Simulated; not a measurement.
**Do the potentials matter for GW? CdS (Greenockite) at Γ**

How far do the atomic datasets move the G0W0 levels of CdS (Greenockite)?

Main program and level: unnamed code; G0W0 on PBE, plane waves, several kinds of atomic data.

Report form: the programs' logs are mostly left out.

## (1) The structure

Symmetry: P6_3mc, No. 186, hexagonal system. Conventional cell: a = 4.137 Å, b = 4.137 Å, c = 6.714 Å, α = 90.00°, β = 90.00°, γ = 120.00°. Nearest to Cd lie 4 S at 2.52 to 2.53 Å. S has 4 Cd at 2.52 to 2.53 Å nearest. Farther neighbours and most contacts between anions are not listed.

The cell and positions come from the Crystallography Open Database and are kept as given unless a step says otherwise.

## (2) PAW set soft_1 data

G0W0 replaces the xc potential by the self-energy, built once from these orbitals. Only a window of levels is corrected, while the sums run over the empty bands that the input names. This step takes PAW set soft_1 files.

This step: G0W0 on PBE, plane waves, PAW; PAW set soft_1.

File input.yaml:

```yaml
crystal:
  lattice:
    - [4.137, 0.0, 0.0]
    - [-2.0685, 3.5827470955, 0.0]
    - [0.0, 0.0, 6.7144]
  atoms:
    - { symbol: Cd, position: [0.6666666667, 0.3333333333, 0.0] }
    - { symbol: Cd, position: [0.3333333333, 0.6666666667, 0.5] }
    - { symbol: S, position: [0.6666666667, 0.3333333333, 0.375] }
    - { symbol: S, position: [0.3333333333, 0.6666666667, 0.875] }
kpoints:
  mp_grid: { grid: [6, 6, 2] }
hamiltonian:
  xc: pbe
  pseudopotentials: { kind: paw, paw: { folder: soft_1 } }
scf:
  occupations: { method: fixed }
gw:
  n_empty_bands: 415
  ecut_chi: 150.0
  qp_bands: [v6, c3]
  qp_kpoints: [[0, 0, 0]]
  screening: { model: contour_deformation }
```

Started as:

```sh
$ dft run input.yaml --threads 3 --pin off --max-ram 92160MiB --backend cuda --events-out ev --progress --plain --runs-dir out --devices 1 --max-vram 13GiB
```

The job ended after 28 s (1 × NVIDIA H100 80GB HBM3 (shared by 6 runs) with 3 threads of AMD EPYC 7R13 (Zen 3), shared host; peak memory 1.4 GiB).

Numbers from this step:

- bands summed: 441
- RPA ε∞ on this mesh (eigenvalues): 6.985, 6.985, 7.141
- plane waves in the screening matrix: 391
- q-points in the mesh: 72
- least direct G0W0 gap on the computed points: 2.006 eV

## (3) Hard PAW data

This step: G0W0 on PBE, plane waves, PAW.

Edit input.yaml of step 2 so:

```diff
@@ -14,3 +14,3 @@
   xc: pbe
-  pseudopotentials: { kind: paw, paw: { folder: soft_1 } }
+  pseudopotentials: { kind: paw, source: dft }
 scf:
```

Wall time 44 s (1 × NVIDIA H100 80GB HBM3 (shared by 6 runs) with 3 threads); peak memory 1.5 GiB.

Numbers from this step:

- bands summed: 441
- RPA ε∞ on this mesh (eigenvalues): 6.984, 6.984, 7.140
- plane waves in the screening matrix: 391
- q-points in the mesh: 72
- least direct G0W0 gap on the computed points: 2.005 eV

## (4) Norm-conserving data

This step: G0W0 on PBE, plane waves, norm-conserving pseudopotentials.

Edit input.yaml of step 3 so:

```diff
@@ -14,3 +14,3 @@
   xc: pbe
-  pseudopotentials: { kind: paw, source: dft }
+  pseudopotentials: { kind: nc }
 scf:
```

The job ended after 30 s (1 × NVIDIA H100 80GB HBM3 (shared by 6 runs) with 3 threads; peak memory 2.2 GiB).

Numbers from this step:

| Property | Result |
| --- | --- |
| bands summed | 441 |
| RPA ε∞ on this mesh (eigenvalues) | 6.976, 6.976, 7.133 |
| plane waves in the screening matrix | 391 |
| least direct G0W0 gap on the computed points | 2.007 eV |

## (5) All-electron data

This step: G0W0 on PBE, plane waves, all-electron datasets made for the crystal.

Edit input.yaml of step 4 so:

```diff
@@ -14,3 +14,3 @@
   xc: pbe
-  pseudopotentials: { kind: nc }
+  pseudopotentials: { kind: all_electron }
 scf:
```

Run time: 2.7 min. Hardware: 1 × NVIDIA H100 80GB HBM3 (shared by 6 runs) with 3 threads; peak memory 5.9 GiB; 4.1 min of CPU time.

Numbers from this step:

* bands summed: 479
* RPA ε∞ on this mesh (eigenvalues): 6.981, 6.981, 7.137
* plane waves in the screening matrix: 391
* least direct G0W0 gap on the computed points: 2.011 eV

## (6) The levels at Γ

PBE levels at Γ, in eV from the top filled level at Γ, which need not be the valence top:

```csv
band,PAW set soft_1,hard PAW,norm-conserving,all-electron
v6,-4.384,-4.383,-4.380,-4.382
v5,-0.770,-0.769,-0.768,-0.769
v4,-0.770,-0.769,-0.768,-0.769
v3,-0.042,-0.042,-0.042,-0.042
v2,0.000,0.000,0.000,0.000
v1,0.000,0.000,0.000,0.000
c1,1.218,1.219,1.219,1.220
c2,2.802,2.803,2.805,2.804
c3,6.459,6.463,6.467,6.462
```

G0W0 levels at Γ, in eV from the top filled level at Γ, which need not be the valence top:

```csv
band,PAW set soft_1,hard PAW,norm-conserving,all-electron
v6,-4.485,-4.477,-4.478,-4.464
v5,-0.842,-0.838,-0.838,-0.836
v4,-0.842,-0.838,-0.838,-0.836
v3,-0.065,-0.065,-0.065,-0.064
v2,0.000,0.000,0.000,0.000
v1,0.000,0.000,0.000,0.000
c1,2.006,2.005,2.007,2.011
c2,3.742,3.736,3.739,3.749
c3,7.480,7.476,7.483,7.498
```

Times are wall times on 1 × NVIDIA H100 80GB HBM3 (shared by 6 runs) with 3 threads of AMD EPYC 7R13 (Zen 3), shared host, good to a factor of about two.

```csv
data,cutoff (eV),plane waves,electrons,time,host memory (GiB)
PAW set soft_1,420,1943,52.0,28 s,1.4
hard PAW,520,2719,52.0,44 s,1.5
norm-conserving,1071,7895,52.0,30 s,2.2
all-electron,2805,33531,128.0,2.7 min,5.9
```

## (7) Summary of results

- PAW set soft_1: direct gap at Γ 2.01 eV (start 1.22 eV)
- hard PAW: direct gap at Γ 2.00 eV (start 1.22 eV)
- norm-conserving: direct gap at Γ 2.01 eV (start 1.22 eV)
- all-electron: direct gap at Γ 2.01 eV (start 1.22 eV)
- settings: 6×6×2 mesh, 415 empty bands, screening to 150 eV

Against the all-electron run, the direct G0W0 gap at Γ differs by −0.005 eV (PAW set soft_1), −0.01 eV (hard PAW) and −0.004 eV (norm-conserving), and the starting gap by −0.002, −0.001 and −0.001 eV. The largest difference in any level is −0.02 eV, for c3 on hard PAW data. All runs share mesh, empty bands and screening cutoff, which are modest; harder data converge more slowly in bands, so part of the differences is basis error. The many-body steps are scalar-relativistic: spin-orbit coupling is not in them.

[Paths, hosts, dates, memory and timing lines, banners, echoed tables and standing remarks are left out of the program output.]

[Logs are printed without paths, hosts, clocks, repeated set-up lines and the standing remarks that a program may print on its own settings, such as how far it seeks lower states.]

[Runs of the session that timed out or met a known fault of the program may be left out.]

[Cells called generated may have been cut or substituted from an entry of the Crystallography Open Database or the Materials Project.]

[Hosts, paths, dates, database ids (printed as entryN), source tags and the programs' standing remarks are cut or masked in the printed files.]
